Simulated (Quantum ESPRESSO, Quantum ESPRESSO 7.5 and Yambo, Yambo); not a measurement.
**Excitons of Mg2Si (Fm-3m): kernels and approximations**

Wanted: excitons and ε₂ of Mg2Si (Fm-3m), with cost.

Main program and level: Quantum ESPRESSO 7.5 and Yambo 5.3.0; PBE and many-body steps on it, plane waves.

## 1. The starting structure

It takes space group Fm-3m (No. 225, cubic). The conventional cell has a = 6.350 Å, b = 6.350 Å, c = 6.350 Å, α = 90.00°, β = 90.00°, γ = 90.00°. Nearest to Mg lie 4 Si at 2.75 Å. Nearest to Si lie 8 Mg at 2.75 Å. Farther neighbours are not listed.

The cell and positions come from the Crystallography Open Database and are kept as given unless a step says otherwise.

## 2. Empty states on the mesh, 4×4×4 mesh, 279 bands

This step: Quantum ESPRESSO 7.5; DFT, PBE, plane waves, norm-conserving pseudopotentials.

The sums over transitions need many empty states on a uniform mesh; this step solves for them.

pw.in

```
&control
  calculation = 'nscf'
  prefix = 'x'
  outdir = 'o'
  pseudo_dir = 'pseudo'
/
&system
  ibrav = 0
  nat = 3
  ntyp = 2
  ecutwfc = 76.0
  nbnd = 279
  force_symmorphic = .true.
/
&electrons
  conv_thr = 1e-9
  electron_maxstep = 80
  diago_full_acc = .true.
  diago_thr_init = 5e-6
/
ATOMIC_SPECIES
  Mg 24.305 Mg.upf
  Si 28.085 Si.upf
CELL_PARAMETERS angstrom
  -0.0000000000 3.1750000000 3.1750000000
  3.1750000000 -0.0000000000 3.1750000000
  3.1750000000 3.1750000000 -0.0000000000
ATOMIC_POSITIONS crystal
  Mg 0.2500000000 0.2500000000 0.2500000000
  Mg 0.7500000000 0.7500000000 0.7500000000
  Si 0.0000000000 0.0000000000 0.0000000000
K_POINTS automatic
  4 4 4 0 0 0
```

On the command line:

```bash
OMP_NUM_THREADS=1 mpirun -n 4 pw.x -nk 4 -in pw.in > pw.out
```

Log:

```text
Program PWSCF v.7.5 starts

     This program is part of the open-source Quantum ESPRESSO suite
     for quantum simulation of materials; please cite
         "P. Giannozzi et al., J. Phys.:Condens. Matter 21 395502 (2009);
         "P. Giannozzi et al., J. Phys.:Condens. Matter 29 465901 (2017);
         "P. Giannozzi et al., J. Chem. Phys. 152 154105 (2020);
     in publications or presentations arising from this work. More details at

     Atomic positions and unit cell read from directory:
     o/x.save/

     Message from routine setup:
[...]
52.3766  52.6742  53.8839  53.8839  54.1025  55.6677  57.2092  57.2092
     [... 23 further rows ...]
   140.9058 140.9058 141.3468 141.4472 141.4472 141.5748 141.5748 141.9398
   143.2402 143.2402 144.4882 144.4882 144.9112 145.4496 147.0034

          k = 0.3536 0.0000 0.0000 (  4833 PWs)   bands (ev):

     [... further k-points ...]

     highest occupied, lowest unoccupied level (ev):     5.8639    6.0666

     XML data file, pseudopotentials, collected wavefunctions

=------------------------------------------------------------------------------=
   JOB DONE.
=------------------------------------------------------------------------------=
```

It took 33 s on 4 MPI ranks of Arm Neoverse V1, shared host; peak memory 0.68 GiB; 2.2 min of CPU time.

This step gave:

```yaml
gap: 0.2027 eV
k_of_the_valence_top: 0, 0, 0
k_of_the_conduction_bottom: 0, -0.5, -0.5
least_direct_gap: 1.861 eV
k_points_computed: 8
lowest_point_of_the_top_converged_band_above_the_valence_top: 137.5395 eV
```

On this mesh the gap is 0.203 eV.

The density comes from a self-consistent run that is not shown.

## 3. Conversion and set-up

This step: Yambo 5.3.0; conversion and set-up on PBE, plane waves, norm-conserving pseudopotentials.

The states are converted to the many-body program's format and the q mesh is built.

On the command line:

```bash
(cd o/x.save; p2y > p2y.log; mv SAVE ../..); yambo > setup.log
```

Log:

```text
 Yambo, version 5.3.0

 [02] CORE Variables Setup
 =========================

  [02.01] Unit cells
  ==================

  Cell kind             :  FCC
  Atoms in the cell     :  Mg  Si
  number of Mg atoms    :  2
  number of Si atoms    :  1

  List of atomic masses
  Mass of Mg    :  24.30500
  Mass of Si    :  28.08500

  List of atomic coordinates    : [cc]
  Mg1       :  2.999940  2.999940  2.999940  order 1
  Mg2       :  8.999821  8.999821  8.999821  order 2
  Si1       :  0.000000  0.000000  0.000000  order 3

[...]
==========================================

 IBZ Q-points                                      :   8
 BZ  Q-points                                      :   64

 K/Q-points units:
 rlu = crystal or reduced units; cc = cartesian coordinates; iku = interal k-units

 Q [1]          [rlu]:  0.000000  0.000000  0.000000
 Q [2]          [rlu]: -0.54531E-17 -0.54531E-17  0.25000
 Q [3]          [rlu]:  0.10906E-16  0.10906E-16 -0.50000
[...]
Q [7]          [rlu]: -0.14976E-16 -0.50000     -0.50000
 Q [8]          [rlu]:  0.250000 -0.500000 -0.250000

  [03.01] X indexes
  =================

   [03.01.01] Sigma indexes
   ========================

 [06] Game Over & Game summary
```

## 4. Screening and self-energy, 4×4×4 mesh, 279 bands, screening to 210.9 eV

G0W0 replaces the xc potential by the self-energy, built once from these orbitals. Only a window of levels is corrected, while the sums run over the empty bands that the input names.

This step: G0W0 on PBE, plane waves, norm-conserving pseudopotentials.

gw1.in

```
HF_and_locXC
gw0
dyson
ppa
em1d
rim_cut
RandQpts= 1000000
RandGvec= 1 RL
EXXRLvcs= 76 Ry
VXCRLvcs= 304 Ry
Chimod= "HARTREE"
% BndsRnXp
 1 | 279 |
%
NGsBlkXp= 15.5 Ry
% LongDrXp
 1 | 1 | 1 |
%
% GbndRnge
 1 | 279 |
%
DysSolver= "n"
ExtendOut
PPAPntXp= 27.21138 eV
% QPkrange
 1 | 1 | 11 | 14 |
 7 | 7 | 11 | 14 |
%
```

On the command line:

```bash
OMP_NUM_THREADS=1 mpirun -n 4 yambo -F gw1.in -J gw1 -C gw1 > gw1.log
```

Log:

```text
 Yambo, version 5.3.0

 [02] CORE Variables Setup
 =========================

  [... cell, symmetries and grids as in the set-up ...]

  [02.05] Energies & Occupations
  ==============================

  [X] === General ===
  [X] Electronic Temperature                        :  0.000000  0.000000 [eV K]
  [X] Bosonic    Temperature                        :  0.000000  0.000000 [eV K]
  [X] Finite Temperature mode                       : no
  [X] El. density                                   :  0.37493E+24 [cm-3]
[...]
QP @ state[ 1 ] b range                          :  11  14
   QP @ state[ 2 ] K range                          :   7   7
   QP @ state[ 2 ] b range                          :  11  14
   GF energies kind                                 : Perdew, Burke & Ernzerhof(X)+Perdew, Burke & Ernzerhof(C)
   GF WF`s kind                                     : Perdew, Burke & Ernzerhof(X)+Perdew, Burke & Ernzerhof(C)
   Xs energies kind                                 : Perdew, Burke & Ernzerhof(X)+Perdew, Burke & Ernzerhof(C)
   Xs WF`s kind                                     : Perdew, Burke & Ernzerhof(X)+Perdew, Burke & Ernzerhof(C)

 [11] Game Over & Game summary
```

Numbers from this step:

* G0W0 gap on the points computed: 0.6727 eV
* starting gap on the mesh: 0.2027 eV
* k of the valence top: 0, 0, 0
* k of the conduction bottom: 0, -0.5, -0.5
* least direct G0W0 gap on the computed points: 2.363 eV

The gap on the mesh goes from 0.20 eV to 0.67 eV, a correction of +0.47 eV.

The gap opens by 0.470 eV; the next steps shift the empty bands rigidly by 0.502 eV, the correction at the start's least direct gap.

## 5. Excitons

Optical absorption needs the electron-hole interaction, solved here in a basis of vertical transitions on the mesh.

This step: Bethe-Salpeter equation on PBE with a scissors shift, plane waves, norm-conserving pseudopotentials.

bse3.in

```
optics
bss
bse
em1s
dipoles
rim_cut
RandQpts= 1000000
RandGvec= 1 RL
Chimod= "HARTREE"
BSKmod= "SEX"
BSEmod= "resonant"
BSSmod= "d"
BSENGexx= 30 Ry
BSENGBlk= 6 Ry
% BSEQptR
 1 | 1 |
%
% BSEBands
 10 | 16 |
%
% BEnRange
 0 | 7 | eV
%
% BDmRange
 0.1 | 0.1 | eV
%
BEnSteps= 141
% BLongDir
 1 | 0 | 0 |
%
% BndsRnXs
 1 | 136 |
%
NGsBlkXs= 6 Ry
% LongDrXs
 1 | 1 | 1 |
%
% KfnQP_E
 0.502 | 1.0 | 1.0 |
%
WRbsWF
```

On the command line:

```bash
OMP_NUM_THREADS=1 mpirun -n 4 yambo -F bse3.in -J bse3 -C bse3 > bse3.log
```

Log:

```text
 Yambo, version 5.3.0

 [02] CORE Variables Setup
 =========================

  [... cell, symmetries and grids as in the set-up ...]

  [02.05] Energies & Occupations
  ==============================

  [X] === General ===
  [X] Electronic Temperature                        :  0.000000  0.000000 [eV K]
  [X] Bosonic    Temperature                        :  0.000000  0.000000 [eV K]
  [X] Finite Temperature mode                       : no
  [X] El. density                                   :  0.37493E+24 [cm-3]
  [X] Fermi Level                                   :  5.863858 [eV]

  [X] === Gaps and Widths ===
  [X] Conduction Band Min                           :  0.202745 [eV]
  [X] Valence Band Max                              :  0.000000 [eV]
  [X] Filled Bands                                  :  12
  [X] Empty Bands                                   :   13  279
  [X] Direct Gap                                    :  1.861212 [eV]
  [X] Direct Gap localized at k                     :  1
  [X] Indirect Gap                                  :  0.202745 [eV]
  [X] Indirect Gap between kpts                     :   1   7
  [X] Last valence band width                       :  2.659366 [eV]
  [X] 1st conduction band width                     :  2.470837 [eV]

 [03] Transferred momenta grid and indexing
 ==========================================

 [BZ sampling] Q-grid is User defined and/or read from the database

 IBZ Q-points                                      :   8
 BZ  Q-points                                      :   64

 K/Q-points units:
 rlu = crystal or reduced units; cc = cartesian coordinates; iku = interal k-units

 Q [1]          [rlu]:  0.000000  0.000000  0.000000
 Q [2]          [rlu]: -0.54531E-17 -0.54531E-17  0.25000
 Q [3]          [rlu]:  0.10906E-16  0.10906E-16 -0.50000
 Q [4]          [rlu]:  0.74882E-17  0.25000      0.25000
 Q [5]          [rlu]:  0.17297E-16  0.25000      0.50000
 Q [6]          [rlu]:  0.10906E-16  0.25000     -0.25000
 Q [7]          [rlu]: -0.14976E-16 -0.50000     -0.50000
 Q [8]          [rlu]:  0.250000 -0.500000 -0.250000

  [03.01] X + BSE indexes
  =======================

   [03.01.01] Sigma indexes
   ========================

 [04] Coloumb potential Random Integration (RIM)
 ===============================================

  [04.01] RIM initialization
  ==========================

  * Diagonal components only detected *

  8 x (sBL volume)        :  0.071778 [a.u.]
  sBZ random points       :  1000000
  Points outside the sBZ  :   7968281
  RL volume               :  0.574225 [a.u.]
  Integrated volume       :  0.576510 [a.u.]

  [04.02] RIM integrals
  =====================

  Gamma point sphere radius             :  0.075384 [a.u.]
  Points outside the sphere             :   800476
  [Int_sBZ(q=0) 1/q^2]*(Vol_sBZ)^(-1/3) =:  7.776341
                                 should be <:  7.795600

  Summary of Coulomb integrals for non-metallic bands |Q|[au] RIM/Bare

  Q [1] 0.100000E-4 0.997530 * Q [2] 0.226729 1.068569
  Q [4] 0.261805 1.067204 * Q [6] 0.370248 1.029847
  Q [5] 0.434154 1.022730 * Q [3] 0.453459 1.020753
  Q [7] 0.523609 1.017560 * Q [8] 0.585413 1.014308

 [WARNING] [Xs] User bands 1-136 break level degeneracy

 [05] External/Internal QP corrections
 =====================================

 [QP_apply] Action to be applied: USER defined scissor

  [05.01]  QP corrections report
  ==============================

  [K+QP] === General ===
  [K+QP] Electronic Temperature                     :  0.000000  0.000000 [eV K]
  [K+QP] Bosonic    Temperature                     :  0.000000  0.000000 [eV K]
  [K+QP] Finite Temperature mode                    : no
  [K+QP] El. density                                :  0.37493E+24 [cm-3]
  [K+QP] Fermi Level                                :  0.000000 [eV]

  [K+QP] === Gaps and Widths ===
  [K+QP] Conduction Band Min                        :  0.704745 [eV]
  [K+QP] Valence Band Max                           :  0.000000 [eV]
  [K+QP] Filled Bands                               :  12
  [K+QP] Empty Bands                                :   13  279
  [K+QP] Direct Gap                                 :  2.363212 [eV]
  [K+QP] Direct Gap localized at k                  :  1
  [K+QP] Indirect Gap                               :  0.704745 [eV]
  [K+QP] Indirect Gap between kpts                  :   1   7
  [K+QP] Last valence band width                    :  2.659366 [eV]
  [K+QP] 1st conduction band width                  :  2.470837 [eV]

  [coarse-grid] Minimum Bare Gap        [ev]:  0.202745
  [coarse-grid] Minimum Gap Correction  [ev]:  0.502000

  Eqp @ K [1]
  -75.97768 -75.97459 -42.75387 -42.75387 -42.75387 -42.73945 -42.73945 -42.73945
   -9.1202     -0.14114E-10 -0.64213E-11   0.0000       2.3632       3.0658       3.0658       3.0658
    6.17445   6.17445   6.97838   7.80611   7.80611   7.80611  11.71007  17.50930
  Eqp @ K [2]
  -75.97722 -75.97503 -42.75169 -42.75150 -42.75150 -42.74147 -42.74139 -42.74139
  -8.578923 -2.792044 -0.432337 -0.432337  2.154524  3.520149  3.520149  5.325835
    5.55424   5.55424   6.69636   9.75110  10.93349  10.93349  13.38189  13.38189
  Eqp @ K [3]
[...]
Eqp @ K [4]
[...]
Eqp @ K [5]
[...]
[... 2 further k-points ...]
  Eqp @ K [8]
  -75.97612 -75.97612 -42.75649 -42.75626 -42.74635 -42.74635 -42.73667 -42.73654
  -7.081947 -3.603816 -3.603816 -2.659366  3.175582  4.070188  4.070188  4.403465
    8.96271   8.96271   8.97621  10.92843  12.39312  12.40421  13.28496  13.28496

 [06] Dipoles
 ============

  [06.01] Setup: observables and procedures
  =========================================

  [WARNING] [r,Vnl^pseudo] included in position and velocity dipoles.

  [WARNING] In case H contains other non local terms, these are neglected

 [07] Static Dielectric Matrix
 =============================

 [WR./bse3//ndb.em1s]------------------------------------------------------------
  Brillouin Zone Q/K grids (IBZ/BZ)                :    8   64    8   64
  RL vectors                                       :   5817 [WF]
  Coulomb cutoff potential                         : none
  Electronic Temperature                           :  0.000000 [K]
  Bosonic    Temperature                           :  0.000000 [K]
  Static diel. fun.  energies                      : Perdew, Burke & Ernzerhof(X)+Perdew, Burke & Ernzerhof(C)
  wavefunctions                                    : Perdew, Burke & Ernzerhof(X)+Perdew, Burke & Ernzerhof(C)
  Global Gauge                                     : length
  X matrix size                                    :  137
  X band range                                     :    1  136
  X e/h energy range                               : -1.000000 -1.000000 [eV]
  X Time ordering                                  : T
  X Hxc Kernel                                     : HARTREE
  X Drude frequency                                :  0.000000  0.000000
  X poles                                          :  100.0000 [o/o]
  RL vectors in the sum                            :   5817
  [r,Vnl] included                                 : yes
  Field direction                                  :  0.577350E-5  0.577350E-5  0.577350E-5
  BZ energy Double Grid                            : no
  BZ energy DbGd points                            : 0
  BZ Q point size factor                           : -1.000000
  X Optical Averaged directions                    : none

 [08] Bethe Salpeter Equation driver
 ===================================

  [08.01] Bethe Salpeter Equation @q1
  ===================================

   [08.01.01] Transition pre-analysis @q1
   ======================================

   [08.01.02] Transition Groups build-up @q1
   =========================================

   [BSK] Transition groups (total):  16
   [BSK] Size (resonant):   768
   [BSK]         (total):   768
   [BSK] N. of matrices :  1

   [08.01.03] Loading Dipoles @q1
   ==============================

   [08.01.04] Independent Particles properties @q1
   ===============================================

   [08.01.05] BSE Kernel @q1 (Resonant CORRRELATION EXCHANGE)
   ==========================================================

   [BSE] Exchange components :  1291
   [BSE] Correlation components :   137   459

    [08.01.05.01] Screened interaction header I/O
    =============================================

    [08.01.05.02] Main kernel loop
    ==============================

    [08.01.05.03] Wave-Function Phases
    ==================================

    [BSE] WF phases found       :  50.00000 [o/o]

   [08.01.06] BSE solver(s) @q1
   ============================

   [08.01.07] Diago Solver @q1
   ===========================

 [11] Game Over & Game summary
```

Numbers from this step:

| Property | Result |
| --- | --- |
| transitions in the window | 768 |
| direct gap of the transition levels | 2.363 eV |
| lowest state | 2.259 eV |
| first strong exciton (over a fiftieth of the strongest listed) | 2.259 eV |
| binding of the lowest state below the direct gap | 0.1042 eV |
| Coulomb term of one mesh cell | 0.09249 eV |

The binding is 1.1 times the screened Coulomb term of one mesh cell (0.09 eV), so it is not shown settled.

The lowest state lies at 2.259 eV, 0.104 eV under the direct gap.

Lines within 3 meV are set at the lowest of them, and the highest group, which the list may cut short, is left out. Lines of the exciton spectrum (strongest = 100):

```
position (eV)  lines merged  strength, relative
        2.259             3                 100
        2.361             3                  42
        2.366             5                 0.0
        2.506             3                  28
        2.511             5                 0.0
        2.522             3                 0.0
```

The ε₂ has structure finer than the step of the table below, so its rows give means over 0.2 eV, whole bins alone (the curve runs from 0 to 7 eV). Peaks (eV: height): BSE 2.30: 146, 2.85: 81.7; no electron-hole interaction 2.60: 94.2, 2.95: 146.

Field along x; broadening 0.1 eV; transition window only. Limits: finite bands, cutoff and mesh; mesh may overstate the screening; exciton not shown settled in the k mesh. ε₂ against photon energy; means over each step:

```
photon energy (eV)    BSE  no electron-hole interaction
               0.2  0.636                         0.500
               0.4  0.764                         0.586
               0.6  0.936                         0.697
               0.8   1.18                         0.844
               1.0   1.53                          1.05
               1.2   2.07                          1.33
               1.4   2.99                          1.77
               1.6   4.75                          2.47
               1.8   8.91                          3.75
               2.0   23.9                          6.63
               2.2    103                          16.8
               2.4    108                          56.1
               2.6   60.8                          84.2
               2.8   71.2                          75.5
               3.0   51.7                           128
               3.2   18.2                          55.8
               3.4   10.7                          20.1
               3.6   12.1                          20.3
               3.8   15.8                          24.4
               4.0   16.4                          23.0
               4.2   6.39                          7.70
               4.4   2.77                          3.41
               4.6   2.82                          2.78
               4.8   2.57                          2.63
               5.0   2.95                          2.78
               5.2   2.66                          2.95
               5.4   4.13                          3.99
               5.6   4.55                          3.81
               5.8   1.60                          1.54
               6.0   1.23                          1.23
               6.2   2.27                          2.52
               6.4   2.65                          2.93
               6.6   4.12                          2.92
               6.8   3.88                          2.02
```

(Part 1 of 3 ends here.)

[Paths, hosts, dates, memory and timing lines, banners, echoed tables and standing remarks are left out of the program output.]

[Logs are printed without paths, hosts, clocks, repeated set-up lines and the standing remarks that a program may print on its own settings, such as how far it seeks lower states.]

[Runs of the session that timed out or met a known fault of the program may be left out.]

[Hosts, paths, dates, database ids (printed as entryN), source tags and the programs' standing remarks are cut or masked in the printed files.]
